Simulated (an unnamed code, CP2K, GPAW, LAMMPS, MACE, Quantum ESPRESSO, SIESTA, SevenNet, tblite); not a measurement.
# GPAW on amorphous 57SiO2-30PbO-13Na2O (mol %) (62 atoms): settings against a plane-wave reference

How do the settings of GPAW change the result for amorphous 57SiO2-30PbO-13Na2O (mol %) (62 atoms)? A plane-wave run serves as the yardstick.

Method: the method is named at each step, in GPAW 26.7.0.

### Step 1. The structure

The cell holds 62 atoms: 13 Si, 7 Pb, 6 Na and 36 O. Its edges and angles: a = 9.392 Å, b = 9.392 Å, c = 9.392 Å, α = 90.0°, β = 90.0°, γ = 90.0°. 62 atoms (13 Si, 7 Sr, 6 Na, 36 O) placed at random at 3.47 g/cm³, melted at 5000 K for 10 ps at fixed volume with the Morse and Coulomb pair potential with partial charges (Pedone, Malavasi, Menziani, Cormack and Segre, J. Phys. Chem. B 110, 11780 (2006)). Quenched from 5000 K to 300 K at 10 K/ps and fixed volume, held 5 ps, then minimised at fixed cell. Then Sr was replaced by Pb and the cell scaled by 1.008 (the potential has no terms for the new elements, so the cell is a start for a DFT relaxation).

The yardstick, on the same geometry:

```
method                                           : Kohn-Sham DFT, PBE, PAW, plane waves (unnamed code); cutoff 420 eV, Γ point, fermi-dirac smearing of 0.05 eV; PAW set soft_2
r.m.s. force component                           : 0.8898 eV/Å
longest force                                    : 2.929 eV/Å
pressure                                         : 6.803 GPa
gap (highest filled to lowest empty level) : 2.603 eV
SCF cycles                                       : 9
time                                             : 3.8 s on 8 threads of Arm Neoverse V2, shared host
CPU time                                         : 26 s
```

### Step 2. PBE, LCAO dzp, h 0.18 Å

Method: Kohn-Sham DFT, PBE, PAW, atomic orbitals (dzp).

Input file run.py:

```python
import numpy as np
from ase.io import read
from gpaw import GPAW, FermiDirac

atoms = read("structure.xyz")
atoms.calc = GPAW(
    mode="lcao",
    basis="dzp",
    h=0.18,
    xc="PBE",
    kpts={"size": (1, 1, 1), "gamma": True},
    occupations=FermiDirac(0.05),
    maxiter=200,
    symmetry={"point_group": False},
    txt="gpaw.txt",
)
energy = atoms.get_potential_energy(force_consistent=True)
forces = atoms.get_forces()
print(f"energy {energy:.6f} eV")
print("forces (eV/A)")
for i, (a, f) in enumerate(zip(atoms, forces)):
    print(f"{i:4d} {a.symbol:2s} {f[0]:10.5f} {f[1]:10.5f} {f[2]:10.5f}")
print(f"Fermi level {atoms.calc.get_fermi_level():.4f} eV")
for k in range(len(atoms.calc.get_ibz_k_points())):
    for s in range(atoms.calc.get_number_of_spins()):
        e = atoms.calc.get_eigenvalues(kpt=k, spin=s)
        n = np.searchsorted(e, atoms.calc.get_fermi_level())
        print(f"k {k} spin {s} levels about the Fermi level:", np.round(e[max(n - 6, 0):n], 4).tolist(), "|", np.round(e[n:n + 6], 4).tolist())
```

Input file structure.xyz:

```xyz
62
Lattice="9.39214 0.00000 0.00000 0.00000 9.39214 0.00000 0.00000 0.00000 9.39214" Properties=species:S:1:pos:R:3 pbc="T T T"
Si 0.84717 4.37646 6.57318
Si 0.47158 0.07542 1.37585
Si 4.64113 8.11857 6.28259
Si 7.98933 4.63126 4.49592
Si 8.31298 2.51005 2.12845
Si 0.78349 4.17002 0.29163
Si 6.82020 0.69154 5.92785
Si 4.63530 5.48069 1.86349
Si 9.06830 9.31062 7.84826
Si 5.12041 5.00272 5.87685
Si 5.68300 0.80895 1.21027
Si 3.50289 0.32037 3.75141
Si 3.10100 3.58648 3.93249
Pb 6.79775 7.76176 3.14505
Pb 6.42441 6.77032 8.67336
Pb 0.57508 1.44554 4.85142
Pb 1.92877 7.03509 8.46664
Pb 1.58708 6.59112 3.27579
Pb 2.99450 1.33941 7.85042
Pb 7.12244 2.99262 8.27523
Na 8.41827 6.08827 1.65950
Na 0.15967 7.50592 5.60532
Na 2.92105 1.86509 1.50753
Na 3.99222 3.80570 8.77367
Na 3.85322 8.08428 0.77072
Na 5.76527 2.59927 3.86139
O 3.21577 1.95150 3.95071
O 3.95146 8.34360 7.65985
O 6.92013 1.76741 1.72740
O 1.69434 3.05029 6.48865
O 0.33774 4.52701 8.14590
O 6.20266 8.64819 6.39548
O 1.02553 9.33269 6.99714
O 8.05188 3.40211 3.43039
O 3.95710 4.19735 5.13863
O 4.03928 4.09122 2.58387
O 9.10192 8.24085 1.94793
O 1.51157 5.76396 6.21149
O 4.94994 1.67612 0.11195
O 4.14794 9.05102 5.05513
O 1.93196 9.21932 0.79148
O 6.14697 8.78109 0.76424
O 4.01918 5.80481 0.42143
O 1.94182 3.13256 0.18343
O 8.80861 4.10606 5.79101
O 6.43211 4.82061 4.91002
O 9.10314 0.56606 9.31156
O 2.09360 9.06473 3.57418
O 0.13459 1.43587 2.28398
O 8.65185 7.78458 7.94030
O 8.79170 3.49604 0.92982
O 1.63188 4.00424 3.70689
O 8.51426 6.04469 4.05421
O 8.06503 0.90784 6.98146
O 4.74388 6.58135 5.91479
O 1.08986 5.53009 1.00571
[... 2 atom lines left out ...]
O 6.23093 5.43326 1.67086
O 5.83318 1.87683 6.09888
O 5.57104 4.67484 7.36325
O 4.63991 0.47599 2.52170
```

Command:

```sh
$ OMP_NUM_THREADS=1 python run.py > output.txt
```

The log of the run:

```text
energy -388.937835 eV
forces (eV/A)
   0 Si   -0.10399    0.29858    0.29020
   1 Si   -0.71758    0.98382   -2.39520
   2 Si    1.68864    0.90042   -1.25243
   3 Si   -0.20097    0.09596    1.21555
   4 Si    0.32692   -0.52959   -1.14110
   5 Si    0.32405   -1.17037   -0.74905
   6 Si   -0.25727   -0.96778    0.45200
   7 Si   -0.66482    0.10900    1.07615
   8 Si   -0.69728   -0.05441    0.88638
   9 Si    0.86680    0.45146   -0.86198
  10 Si    0.03828    0.53753    0.93524
  11 Si    1.25476    0.63916   -0.24942
  12 Si    1.11865    1.27182   -1.59219
  13 Pb   -0.82226    0.65557    0.39401
  14 Pb   -0.19257    0.46575    0.06368
  15 Pb    0.08960    0.39138    0.58121
  16 Pb   -1.13126   -0.77492   -0.73829
  17 Pb    1.23624   -1.06494   -0.61082
  18 Pb   -1.24731   -0.49693   -0.68220
  19 Pb   -0.41034   -0.59843   -1.14891
  20 Na    0.30891   -0.67649   -0.41156
  21 Na   -0.41012   -0.06741    0.73382
  22 Na   -0.03951    0.14311    0.48155
  23 Na   -0.13228    0.83012    0.33064
[...]
54 O    -0.55251   -0.69918   -0.81112
  55 O     0.10287    2.97983    1.60186
  56 O     1.56076   -0.47398   -3.00490
  57 O    -0.83312    1.98906    1.41977
  58 O     3.06902    0.01388   -0.58764
  59 O    -1.84851    2.97252    1.09504
  60 O     0.43171   -1.03121    2.40584
  61 O     0.02665   -0.02809    0.10772
Fermi level 5.4961 eV
k 0 spin 0 levels about the Fermi level: [3.6262, 3.683, 3.7206, 3.8529, 3.9825, 4.1438] | [6.6718, 7.0634, 7.3144, 7.6183, 7.7234, 7.8621]
```

gpaw.txt:

```text
Input parameters:
  mode=LCAO(),
  basis={'default': 'dzp'},
  h=0.18,
  kpts=MonkhorstPack(size=(1, 1, 1), gamma=True),
  maxiter=200,
  occupations=Occupations(name='fermi-dirac', width=0.05, fixmagmom=False),
  symmetry=Symmetry(point_group=False),
  xc=XC(name='PBE')
Unit cell  # Å
| periodic |        x |        y |        z |  lengths |    angles |
|----------|----------|----------|----------|----------|-----------|
|      yes | 9.392140 | 0.000000 | 0.000000 | 9.392140 | 90.000000 |
|      yes | 0.000000 | 9.392140 | 0.000000 | 9.392140 | 90.000000 |
|      yes | 0.000000 | 0.000000 | 9.392140 | 9.392140 | 90.000000 |
Number of symmetries: 1
Symmetry operations  # r_c * U_cc + t_c -> r_c
|   | kind |            matrix            |
|---|------|------------------------------|
| 0 |  E   |  1, 0, 0,  0, 1, 0,  0, 0, 1 |
BZ-sampling:
  Number of BZ points: 1
  Number of IBZ points: 1
  Monkhorst-Pack size: [1, 1, 1]
  Monkhorst-Pack shift: [0, 0, 0]
[... lines left out ...]
eigensolver:
density mixing:
  MSR1-Mixer
occupation numbers:
  Fermi-Dirac:
    width: 0.0500  # eV
FastPoissonSolver using
    Stencil: 6*3+1=19 point O(h^6) finite-difference Laplacian
xc functional:
  name: PBE with 2 nearest neighbor stencil
interpolation: tri-quintic # 5. degree polynomial
convergence criteria:
- Maximum [total energy] change in last 3 cyles: 0.0005 eV / valence electron
- Maximum integral of absolute [dens]ity change: 0.0001 electrons / valence electron
- Maximum integral of absolute [eigenst]ate change: 4e-08 eV^2 / valence electron
maximum number of iterations: 200
SCF iterations
|iter     |      energy | eigst |  dens |
|---------|-------------|-------|-------|
|iter:   1| -430.606491 |      c|       |
|iter:   2| -419.596554 |      c| -0.89 |
|iter:   3| -388.850150 |      c| -0.94 |
|iter:   4| -388.881023 |      c| -1.52 |
|iter:   5| -389.006277c|      c| -1.79 |
|iter:   6| -388.940728c|      c| -2.23 |
|iter:   7| -388.938199c|      c| -2.97 |
|iter:   8| -388.937860c|      c| -3.24 |
|iter:   9| -388.937842c|      c| -3.71 |
|iter:  10| -388.937835c|      c| -4.15c|
Converged in 10 steps
Energy contributions relative to reference atoms: (reference = -4173426.064629)
Energy contributions:
  Kinetic:         572.860807
  Coulomb:        -501.440919
  Zero:              5.718238
  External:          0.000000
  Xc:             -466.075961
  Entropy:          -0.000000
  Spinorbit:         0.000000
  ----------------------------
  Free energy:    -388.937835
  Extrapolated:   -388.937835
dipole moment: (-23.883589, 22.204485, -16.092555)  # |e|*Ang
Fermi level: 5.496
Eigenvalues  # (at kpt = [0.000, 0.000, 0.000])
| band index |      eig [eV] | occ [0-2] |
|------------|---------------|-----------|
|          0 |       -18.367 |     2.000 |
|        ... |               |           |
|        196 |         3.519 |     2.000 |
|        197 |         3.542 |     2.000 |
[...]
|        211 |         8.230 |     0.000 |
|        ... |               |           |
|        248 |        13.233 |     0.000 |
Gap: 2.528 eV
Transition (v -> c):
  (s=0, k=0, n=203, [0.00, 0.00, 0.00]) -> (s=0, k=0, n=204, [0.00, 0.00, 0.00])
No difference between direct/indirect transitions
```

Banners, paths, timers and routine set-up lines are dropped from the logs unmarked, and long logs keep their key lines alone; longer cuts are marked.

Against the reference:

```yaml
r_m_s_force_component: 1.228 eV/Å
r_m_s_difference_of_force_components: 385.5 meV/Å
longest_difference_of_force_vectors: 1168 meV/Å
force_difference_over_r_m_s_force: 43.32 %
slope_of_forces_against_the_reference_s: 1.358
correlation_of_force_components: 0.9842
spacing_of_highest_filled_and_lowest_empty_level: 2.528 eV
gap_difference: -0.0749 eV
```

This run lies far from the reference in forces at the same functional. Basis and potentials both differ; the latter hold 408 valence electrons against the reference's 420.

Length of the force difference by element (eV/Å):

| element | atoms | mean | most |
| --- | --- | --- | --- |
| Na | 6 | 0.100 | 0.15 |
| O | 36 | 0.81 | 1.2 |
| Pb | 7 | 0.15 | 0.23 |
| Si | 13 | 0.18 | 0.28 |

Levels nearest the highest filled one (eV from it): -0.52, -0.46, -0.42, -0.29, -0.16, 0.00, 2.53, 2.92, 3.17, 3.47, 3.58, 3.72.

Local excerpt of 12 atoms (numbers count through the whole input) about O37, which bears the longest force; x, y, z are measured from there.

```
atom      x      y      z  distance (Å)     Fx     Fy  Fz (eV/Å)
 O37   0.00   0.00   0.00          0.00  -1.63  -3.16       2.03
 Si2   0.76   1.23  -0.57          1.55  -0.72   0.98      -2.40
Na21  -0.68  -2.15  -0.29          2.28   0.31  -0.68      -0.41
Pb14  -2.30  -0.48   1.20          2.64  -0.82   0.66       0.39
 O49   0.42   2.59   0.34          2.64   0.93   0.35       1.31
 O47   0.00   1.72  -2.03          2.66  -0.59   1.71       1.36
 O41   2.22   0.98  -1.16          2.69   2.69  -0.06      -0.64
Pb18   1.88  -1.65   1.33          2.83   1.24  -1.06      -0.61
 O48   2.38   0.82   1.63          3.00  -2.49  -0.68      -0.50
 O53  -0.59  -2.20   2.11          3.10   0.88   2.53      -1.49
 O56   1.38  -2.71  -0.94          3.18   0.10   2.98       1.60
 O42  -2.95   0.54  -1.18          3.23   0.91  -3.06      -0.56
```

Atoms are counted from 1 here, from 0 in the log.

Forces lie 43 % from the reference's.

The difference per atom is largest on O (0.81 eV/Å on average, against 0.18 on Si).

### Step 3. PBE, LCAO dzp, h 0.18 Å, other mixer settings

Method: Kohn-Sham DFT, PBE, PAW, atomic orbitals (dzp).

run.py: that of step 2 with these lines changed.

```diff
@@ -2,3 +2,3 @@
 from ase.io import read
-from gpaw import GPAW, FermiDirac
+from gpaw import GPAW, FermiDirac, Mixer
 
@@ -12,2 +12,3 @@
     occupations=FermiDirac(0.05),
+    mixer=Mixer(0.1, 5, 50),
     maxiter=200,
```

structure.xyz is that of step 2.

The log of the run:

```text
energy -388.937834 eV
forces (eV/A)
   0 Si   -0.10329    0.29898    0.29026
   1 Si   -0.71695    0.98284   -2.39556
   2 Si    1.68813    0.90018   -1.25214
   3 Si   -0.20076    0.09622    1.21477
   4 Si    0.32683   -0.52855   -1.14112
   5 Si    0.32434   -1.16956   -0.74882
   6 Si   -0.25715   -0.96863    0.45248
   7 Si   -0.66463    0.10894    1.07544
   8 Si   -0.69672   -0.05553    0.88649
   9 Si    0.86609    0.45174   -0.86148
  10 Si    0.03720    0.53798    0.93515
  11 Si    1.25457    0.63916   -0.25002
  12 Si    1.11851    1.27198   -1.59186
  13 Pb   -0.81902    0.64904    0.38829
  14 Pb   -0.19486    0.46530    0.06972
  15 Pb    0.09246    0.39031    0.58298
  16 Pb   -1.13228   -0.77430   -0.73674
  17 Pb    1.23238   -1.06527   -0.61256
  18 Pb   -1.24675   -0.49738   -0.67858
  19 Pb   -0.41350   -0.59548   -1.14760
  20 Na    0.30904   -0.67639   -0.41159
  21 Na   -0.41005   -0.06738    0.73392
  22 Na   -0.03932    0.14309    0.48152
  23 Na   -0.13235    0.83023    0.33078
[...]
54 O    -0.55309   -0.69875   -0.81088
  55 O     0.10329    2.97987    1.60155
  56 O     1.56022   -0.47296   -3.00202
  57 O    -0.83222    1.98747    1.41731
  58 O     3.06827    0.01620   -0.58888
  59 O    -1.84793    2.97102    1.09449
  60 O     0.43197   -1.03225    2.40747
  61 O     0.02573   -0.02799    0.10707
Fermi level 5.4339 eV
k 0 spin 0 levels about the Fermi level: [3.6265, 3.6832, 3.7206, 3.8532, 3.9822, 4.1436] | [6.6719, 7.0633, 7.3143, 7.6182, 7.7234, 7.862]
```

gpaw.txt:

```text
Input parameters:
  mode=LCAO(),
  basis={'default': 'dzp'},
  h=0.18,
  kpts=MonkhorstPack(size=(1, 1, 1), gamma=True),
  maxiter=200,
  mixer=Pulay(name='pulay', nmaxold=5, beta=0.1, weight=50, sigma=0.015, g_ss=None),
  occupations=Occupations(name='fermi-dirac', width=0.05, fixmagmom=False),
  symmetry=Symmetry(point_group=False),
  xc=XC(name='PBE')
Unit cell  # Å
[... lines left out ...]
  Fermi-Dirac:
[... lines left out ...]
convergence criteria:
- Maximum [total energy] change in last 3 cyles: 0.0005 eV / valence electron
[... lines left out ...]
Converged in 14 steps
[... lines left out ...]
  Free energy:    -388.937834
  Extrapolated:   -388.937834
dipole moment: (-23.882861, 22.203657, -16.092289)  # |e|*Ang
Fermi level: 5.434
Eigenvalues  # (at kpt = [0.000, 0.000, 0.000])
| band index |      eig [eV] | occ [0-2] |
|------------|---------------|-----------|
|          0 |       -18.367 |     2.000 |
|        ... |               |           |
|        196 |         3.519 |     2.000 |
|        197 |         3.542 |     2.000 |
[...]
|        211 |         8.230 |     0.000 |
|        ... |               |           |
|        248 |        13.233 |     0.000 |
Gap: 2.528 eV
Transition (v -> c):
  (s=0, k=0, n=203, [0.00, 0.00, 0.00]) -> (s=0, k=0, n=204, [0.00, 0.00, 0.00])
No difference between direct/indirect transitions
```

Compared with the plane-wave run:

* r.m.s. force component: 1.227 eV/Å
* r.m.s. difference of force components: 385.4 meV/Å
* longest difference of force vectors: 1169 meV/Å
* force difference over r.m.s. force: 43.31 %
* slope of forces against the reference's: 1.357
* correlation of force components: 0.9842
* gap (highest filled to lowest empty level): 2.528 eV
* gap difference: -0.0746 eV
* energy less the same-level run's: 0 meV/atom
* r.m.s. force difference from the same-level run: 1.274 meV/Å

This run lies far from the reference in forces at the same functional. Basis and potentials both differ; the latter hold 408 valence electrons against the reference's 420.

Against the first run (43 %), the force difference from the reference is 43 % (14 SCF steps against 10): another solver or mixer reaches the same state.

The difference per atom is largest on O (0.81 eV/Å on average, against 0.18 on Si).

### Step 4. revPBE, LCAO dzp, h 0.18 Å

Method: Kohn-Sham DFT, revPBE, PAW, atomic orbitals (dzp).

run.py: that of step 3 with these lines changed.

```diff
@@ -2,3 +2,3 @@
 from ase.io import read
-from gpaw import GPAW, FermiDirac, Mixer
+from gpaw import GPAW, FermiDirac
 
@@ -9,6 +9,5 @@
     h=0.18,
-    xc="PBE",
+    xc="revPBE",
     kpts={"size": (1, 1, 1), "gamma": True},
     occupations=FermiDirac(0.05),
-    mixer=Mixer(0.1, 5, 50),
     maxiter=200,
```

structure.xyz is that of step 3.

The log of the run:

```text
energy -369.618942 eV
forces (eV/A)
   0 Si   -0.08280    0.31360    0.28115
   1 Si   -0.71236    0.97724   -2.41442
   2 Si    1.69723    0.91651   -1.25751
   3 Si   -0.19189    0.11216    1.22317
   4 Si    0.33362   -0.55026   -1.15007
   5 Si    0.35834   -1.18856   -0.75614
[...]
59 O    -1.93567    3.05219    1.14639
  60 O     0.45060   -1.03844    2.46358
  61 O     0.04820   -0.04486    0.12659
Fermi level 5.6706 eV
k 0 spin 0 levels about the Fermi level: [3.7638, 3.8196, 3.8581, 3.9904, 4.1251, 4.2882] | [6.8712, 7.2694, 7.5239, 7.8277, 7.9194, 8.0637]
```

gpaw.txt:

```text
Input parameters:
  mode=LCAO(),
  basis={'default': 'dzp'},
  h=0.18,
  kpts=MonkhorstPack(size=(1, 1, 1), gamma=True),
  maxiter=200,
  occupations=Occupations(name='fermi-dirac', width=0.05, fixmagmom=False),
[... lines left out ...]
  Fermi-Dirac:
[... lines left out ...]
convergence criteria:
- Maximum [total energy] change in last 3 cyles: 0.0005 eV / valence electron
[... lines left out ...]
Converged in 10 steps
[... lines left out ...]
  Free energy:    -369.618942
[... lines left out ...]
Fermi level: 5.671
[... lines left out ...]
|        ... |               |           |
|        248 |        13.484 |     0.000 |
Gap: 2.583 eV
Transition (v -> c):
  (s=0, k=0, n=203, [0.00, 0.00, 0.00]) -> (s=0, k=0, n=204, [0.00, 0.00, 0.00])
No difference between direct/indirect transitions
```

Numbers from this run, and their distance from the reference:

```
r.m.s. force component                           : 1.26 eV/Å
r.m.s. difference of force components            : 420.8 meV/Å
longest difference of force vectors              : 1243 meV/Å
force difference over r.m.s. force               : 47.29 %
slope of forces against the reference's          : 1.391
correlation of force components                  : 0.9822
gap (highest filled to lowest empty level) : 2.583 eV
gap difference                                   : -0.0199 eV
```

Against the first run (43 %), the force difference from the reference is 47 %; the model has changed, so this is no error of the program alone.

The difference per atom is largest on O (0.88 eV/Å on average, against 0.19 on Si).

(Continued in part 2 of 2.)

[Also dropped from logs without a mark: logging warnings of Python, and SIESTA's first energy breakdown and zero terms.]

[Logs are printed without paths, hosts, clocks, repeated set-up lines and the standing remarks that a program may print on its own settings, such as how far it seeks lower states.]

[Hosts, paths, dates, database ids (printed as entryN), source tags and the programs' standing remarks are cut or masked in the printed files.]

[This study's Quantum ESPRESSO runs used version 7.5.]
